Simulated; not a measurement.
# SiC (P6_3mc): H_i (bond centre, by C), q = 0, part 2 of 2

How does the lattice of SiC (P6_3mc) respond to H_i (bond centre, by C) at charge 0, and which states lie at the filling edge? The model is a cell of 108 host atoms with 1 H put in.

Plane-wave PAW DFT, r2SCAN; relaxation and single points of a defect supercell.

So far: The structure; Geometry, r2SCAN.

## 2. Geometry, r2SCAN (continued)

Level of this step: plane-wave PAW DFT, r2SCAN; relaxation of all atoms of a defect supercell; PAW set soft_1.

Step by step:

| step | energy less that of the first step (eV) | largest force component (eV/Å) |
| --- | --- | --- |
| 1 | 0.0000 | 27.3545 |
| 2 | -7.0632 | 13.8312 |
| 3 | -9.9771 | 7.2315 |
| 4 | -11.1546 | 2.8088 |
| 5 | -11.5634 | 1.4586 |
| 6 | -11.6487 | 0.7049 |
| 7 | -11.6903 | 0.1425 |
| 8 | -11.6926 | 0.0506 |
| 9 | -11.6931 | 0.0257 |
| 10 | -11.6934 | 0.0153 |

The atoms that moved most (Å, from the sites as typed, ahead of the random displacement, the mean shift of all atoms taken out):

| atom | dx | dy | dz | length |
| --- | --- | --- | --- | --- |
| Si89 | 0.532 | -0.307 | -0.220 | 0.652 |
| C59 | -0.207 | 0.120 | 0.099 | 0.259 |
| H109 | -0.064 | 0.041 | 0.164 | 0.180 |
| Si51 | -0.057 | 0.033 | 0.063 | 0.091 |
| C92 | 0.025 | -0.014 | -0.060 | 0.067 |
| C57 | -0.041 | 0.024 | 0.040 | 0.062 |
| C47 | -0.007 | -0.052 | 0.025 | 0.058 |
| C95 | 0.041 | 0.032 | 0.025 | 0.057 |

The largest force component ends at 0.0153 eV/Å, within the tolerance of 0.02 eV/Å. The energy fell by 11.69 eV, counted from the randomly displaced start.

Neighbours of H109 at the end:

| atom | distance (Å) |
| --- | --- |
| C59 | 1.082 |
| Si89 | 1.726 |
| Si51 | 2.280 |
| Si101 | 2.393 |
| Si53 | 2.397 |
| C95 | 2.459 |
| C47 | 2.464 |
| C92 | 2.628 |

Among the bonds that opened: Si89–C59 1.89 to 2.80 Å.

## 3. Levels and charges at this geometry

Defect states can disperse in a cell of this size, so the energy is taken again at a 2×2×2 shifted mesh, on the relaxed structure. This run also reports how far each state near the gap is spread, and the spin density at the nuclei.

The sampling is now a 2×2×2 shifted mesh.

Contents of q0_M1.point/input.yaml:

```yaml
crystal:
  checkpoint: "../q0_M1.relax.run"
  host: checkpoint
basis:
  ecutwfc: 500
  xc_grid: 2
hamiltonian:
  xc: r2scan
  pseudopotentials: { kind: paw, paw: { folder: soft_1 } }
kpoints:
  mp_grid: { grid: [2, 2, 2], shift: [0.5, 0.5, 0.5] }
magnetization:
  spin_polarized: true
  initial_magnetization: 1
  spin_locking: { lock_magnetization: hard }
scf:
  occupations: { method: fermi_dirac, width: 0.01 }
  max_iter: 80
output:
  forces: true
  eigenvalues: true
  charged_corrections:
    epsilon: [7.09, 7.09, 7.35]
    static_epsilon: [10.43, 10.43, 10.95]
    defect_position: [0.611111, 0.388889, 0.520626]
  eigenstates: { localisation: true }
  populations: true
  efg: {}
checkpoint:
  read: "../q0_M1.relax.run"
  write: "../q0_M1.point.run"
  compress: false
  write_wavefunctions: false
  write_every: 100000
```

Command:

```sh
$ dft run input.yaml --threads 8 --pin off --max-ram 15073MiB --backend cpu --events-out ev --progress --plain --runs-dir out
```

Numbers of over 12 decimals in the logs are rounded to 6 here.

What it wrote:

```text
[...]
crystal.checkpoint: the structure is that of <dir>, a `relax` run, at its step 10: its result, under r2scan at a charge of 0 e; 109 atoms read, 0 with a starting moment; crystal.structure_sha256 for this input is
[...]
Crystal: 109 atoms, lattice volume = 1116.095 Å³
Basis set: ecut = 500 eV, 28399 PW (Γ), exchange–correlation on 144×144×240 points (8 copies of the dense FFT grid, shifted against one another)
Bands: 326, of which v1, the nominal top of the filled ones, is band 217 counted from 1 (216 counted from 0)
Symmetry: 1 space group operations
[...]
k-points: 4 of 8 (time reversal used)
[...]
Stability of the state it starts from, as read at its close in the collinear treatment: not read, because the mixer in use, unlike msr1, does not test its closes by its own steps (another_mixer); its run was given moments
Starting moments: Σ|m| = 1 μB on 109 of 109 sites; this step starts from the density that it was given
[...]
SCF iter  11: F=-48144.658125 eV  HF=-48144.658125 eV  |F-HF|=3.93e-10  |Δ(HF+E_count)|=   3.83e-9  Δρ=2.82e-7 (↑2.82e-7 ↓2.77e-7)  dr2=2.33e-9  dr2_τ=1.46e-11  dr2_m=4.60e-11  M=1.000 μB ∫|m|=1.132 μB  ethr=2.32e-12  ⟨swp⟩=3.0  Hψ=5558  notcnv=0
SCF 1 converged in 11 iterations: F = -48144.658125 eV  dr2 = 2.33e-9
[...]
this state was not tested for a lower state beside it, because the mixer in use, unlike msr1, does not test its closes by its own steps (another_mixer; see scf.mixing.algorithm and scf.lower_state_search)
SCF converged after 11 iterations
Magnetization: 1.0000 μB (217.0000 up, 216.0000 down)
Absolute magnetization: 1.1362 μB (∫|ρ↑−ρ↓|, with the PAW one-centre terms)
[...]
Per-site moments (μB) at R_I (Å): [(0.000190476, 0.775901), (0.000288934, 0.776102), (0.000451812, 0.776865), [... 106 left out ...]
Free energy (F): -48144.658125 eV
[...]
Internal energy: -48144.658125 eV  (E = F + TS)
E sigma→0 (E₀):  -48144.658125 eV
Fermi energy:    11.552980 (↑ 11.604042, ↓ 10.648323) eV
[...]
--- Forces (eV/Å), atoms counted from 1 ---
  atom   1  Si     0.04412853    -0.02322007     0.04081715
  atom   2  Si    -0.03639562     0.02299899     0.03835354
  [... 44 atoms left out ...]
  atom  47  C      0.04876808     0.04433730    -0.06613854
  [... 2 atoms left out ...]
  atom  50  Si    -0.05528403     0.03650112     0.02917007
  atom  51  Si     0.04579211    -0.02608024     0.05535983
  [... 1 atom left out ...]
  atom  53  Si     0.01512699    -0.01706198     0.01539585
  [... 5 atoms left out ...]
  atom  59  C     -0.04578343     0.02629407    -0.01691526
  [... 29 atoms left out ...]
  atom  89  Si     0.06408600    -0.03833946     0.04090648
  [... 2 atoms left out ...]
  atom  92  C      0.11052716    -0.06007190    -0.04329409
  [... 2 atoms left out ...]
  atom  95  C     -0.00032571    -0.06920628    -0.07236255
  [... 5 atoms left out ...]
  atom 101  Si     0.02468314    -0.00812546     0.01440061
  [... 7 atoms left out ...]
  atom 109  H     -0.00402936     0.00136997     0.00708106
  max |Σ_I F_I| component: 6.17e-2 eV/Å
--- PAW observables at the nuclei: V_zz in 10²¹ V/m², potentials from the cell's mean, atoms counted from 1 ---
  [... 92 lines on atoms farther from the defect left out ...]
  atom  47  C  V_zz =    +0.706978   η = 0.0957   by run symmetry: allowed
            electrostatic potential = -418.493894 V   contact ρ = 865.674213 e/Å³   contact ρ_s (e/Å³): all electrons +0.185469, valence +0.190782
  [... 4 lines on atoms farther from the defect left out ...]
  atom  50  Si V_zz =    +0.434686   η = 0.7980   by run symmetry: allowed
[...]
atom  51  Si V_zz =    -0.673484   η = 0.3885   by run symmetry: allowed
[...]
atom  53  Si V_zz =    -0.605919   η = 0.8681   by run symmetry: allowed
[...]
atom  59  C  V_zz =    +1.908871   η = 0.0806   by run symmetry: allowed
[...]
atom  89  Si V_zz =    +3.766140   η = 0.0596   by run symmetry: allowed
[...]
atom  92  C  V_zz =    +0.412331   η = 0.6309   by run symmetry: allowed
[...]
atom  95  C  V_zz =    +0.705199   η = 0.0878   by run symmetry: allowed
[...]
atom 101  Si V_zz =    -0.611003   η = 0.8713   by run symmetry: allowed
[...]
atom 109  H  V_zz =    +3.824398   η = 0.0230   by run symmetry: allowed
[...]
--- Band table (eV; the first three rows and the last of 8) ---
[...]
[... further k-points left out ...]
--- Löwdin populations: 109 sites ---
  site symbol       q [e]    m [muB]
     0     Si      2.9321     0.0010
     1     Si      2.9335     0.0006
  [... 44 atoms left out ...]
    46      C      4.9722     0.0228
  [... 2 atoms left out ...]
    49     Si      2.9346     0.0187
    50     Si      2.9275     0.0050
  [... 1 atom left out ...]
    52     Si      2.9306     0.0041
  [... 5 atoms left out ...]
    58      C      4.8750     0.0369
  [... 29 atoms left out ...]
    88     Si      3.1237     0.4468
  [... 2 atoms left out ...]
    91      C      4.9714    -0.0041
  [... 2 atoms left out ...]
    94      C      4.9720     0.0228
  [... 5 atoms left out ...]
   100     Si      2.9304     0.0041
  [... 7 atoms left out ...]
   108      H      0.8680    -0.0030
  spilling = 0.010332 (of n_electrons = 433.000000)
```

It took 4.6 min on 8 threads of Arm Neoverse V1, shared host; peak memory 11 GiB.

Under r2SCAN at a 2×2×2 shifted mesh the largest force component on this structure is 0.11 eV/Å, so it isn't at rest in these settings.

States next to the filling edge at the first k-point, on the run's own zero (eigenstates.tsv). The participation number counts the atoms that a state is spread over, of 109; bands count from 0.

| spin | band | energy (eV) | occupation | participation | largest share on | share |
| --- | --- | --- | --- | --- | --- | --- |
| down | 210 | 8.647 | 1.00 | 83.7 | C45 | 0.02 |
| down | 211 | 8.770 | 1.00 | 73.9 | C20 | 0.02 |
| down | 212 | 8.908 | 1.00 | 74.8 | C43 | 0.03 |
| down | 213 | 8.920 | 1.00 | 73.2 | C57 | 0.02 |
| down | 214 | 9.002 | 1.00 | 82.2 | C36 | 0.02 |
| down | 215 | 9.121 | 1.00 | 81.3 | C33 | 0.02 |
| down | 216 | 12.075 | 0.00 | 41.1 | Si89 | 0.11 |
| down | 217 | 12.264 | 0.00 | 91.4 | Si52 | 0.02 |
| down | 218 | 12.421 | 0.00 | 72.6 | Si89 | 0.03 |
| down | 219 | 12.583 | 0.00 | 89.5 | Si63 | 0.02 |
| down | 220 | 12.735 | 0.00 | 100.9 | Si89 | 0.02 |
| up | 211 | 8.759 | 1.00 | 73.8 | C32 | 0.02 |
| up | 212 | 8.900 | 1.00 | 74.7 | C43 | 0.03 |
| up | 213 | 8.913 | 1.00 | 73.3 | C60 | 0.02 |
| up | 214 | 8.994 | 1.00 | 81.3 | C79 | 0.02 |
| up | 215 | 9.114 | 1.00 | 81.0 | C33 | 0.02 |
| up | 216 | 11.160 | 1.00 | 11.9 | Si89 | 0.25 |
| up | 217 | 12.255 | 0.00 | 93.0 | Si52 | 0.02 |
| up | 218 | 12.348 | 0.00 | 72.1 | Si28 | 0.03 |
| up | 219 | 12.566 | 0.00 | 91.8 | Si63 | 0.02 |
| up | 220 | 12.681 | 0.00 | 88.3 | Si3 | 0.02 |
| up | 221 | 12.937 | 0.00 | 99.7 | Si89 | 0.02 |

Under r2SCAN at the first k-point of a 2×2×2 shifted mesh, the highest filled state is spin up, spread over 12 of 109 atoms, and the lowest empty one, 0.91 eV above it, is spin down, spread over 41 of 109 atoms.

Löwdin populations of the atoms near the centre, and their excess over far atoms of the same element, which can also hold differences between inequivalent host sites (the log counts sites from 0):

| atom | distance from the centre (Å) | electrons | excess |
| --- | --- | --- | --- |
| H109 | 0.18 | 0.868 | - |
| C59 | 1.21 | 4.875 | -0.103 |
| Si89 | 1.59 | 3.124 | 0.182 |
| C47 | 2.41 | 4.972 | -0.006 |
| C95 | 2.42 | 4.972 | -0.006 |
| Si53 | 2.43 | 2.931 | -0.011 |
| Si101 | 2.43 | 2.930 | -0.011 |
| C92 | 2.45 | 4.971 | -0.007 |

The largest moments in the atoms' spheres: Si89 0.07, C23 0.02, C71 0.02, C47 0.01, C95 0.01, C83 0.01 μB.

Contact couplings A = (2/3) μ0 ge μB gN μN ρs / (2S h), for each element's most abundant magnetic isotope:

| atom | isotope | distance from the centre (Å) | contact spin density (e/Å³) | A (MHz) |
| --- | --- | --- | --- | --- |
| Si89 | 29Si | 1.59 | 1.59 | -208.9 |
| Si50 | 29Si | 2.96 | 0.367 | -48.3 |
| C59 | 13C | 1.21 | 0.228 | 37.9 |
| C23 | 13C | 3.91 | 0.227 | 37.9 |
| C71 | 13C | 3.92 | 0.227 | 37.9 |
| C47 | 13C | 2.41 | 0.185 | 30.9 |
| C95 | 13C | 2.42 | 0.185 | 30.8 |
| Si62 | 29Si | 4.81 | 0.198 | -26.1 |
| Si14 | 29Si | 4.80 | 0.198 | -26.1 |
| C83 | 13C | 4.47 | 0.152 | 25.3 |

From the caveats of place-levels on the r2SCAN run of this state at a 2×2×2 shifted mesh, each cut to its opening words:

- charge 0 (1 μB): flagged: stability check not made

## 4. Results

* charge: 0
* total moment: 1.00 μB, locked in the input
* energy gained in the first finished relaxation of this state as set up: 11.69 eV, from the start as set up
* largest displacement from the places given at the start: 0.65 Å
* neighbours of H109: C 1.08, Si 1.73, Si 2.28, Si 2.39, Si 2.40, C 2.46, C 2.46 Å
* highest filled state at the first k-point: spin up, spread over 12 of 109 atoms
* lowest empty state at the first k-point: 0.91 eV above it, spin down, spread over 41 of 109 atoms
* largest contact hyperfine coupling: -209 MHz (29Si, Si89)

In words: At charge 0 the cell relaxes by 11.69 eV from its start (a figure that depends in part on that start) in its first finished relaxation; after the last one (r2SCAN) atoms stand up to 0.65 Å from the places given at the start; at the first k-point the highest filled state is spread over 12 of 109 atoms and the lowest empty one lies 0.91 eV above it. place-levels (r2SCAN) holds charge 0 at 1 μB, and puts (+1/0) at 2.06 eV and (0/−1) at 2.47 eV above the valence top, with a gap of 2.37 eV. The energy fell by 11.693 eV from the randomly displaced start; against the sites as typed, Si89 ends farthest off, by 0.65 Å, once the mean shift is taken out. Limits: r2SCAN makes the gap too small and tends to spread out bound carriers; force components of up to 0.11 eV/Å remain in a run at the final settings.

[Logs are printed without paths, hosts, clocks, repeated set-up lines and the standing remarks that a program may print on its own settings, such as how far it seeks lower states.]

[Hosts, paths, dates, database ids (printed as entryN), source tags and the programs' standing remarks are cut or masked in the printed files.]

[A defect's name tells the site on which it was built; relaxed atoms can leave that site.]

[For some hosts the program warned that the k-mesh of the response run may be too coarse for force constants and the static dielectric constant; such warnings are not shown here.]
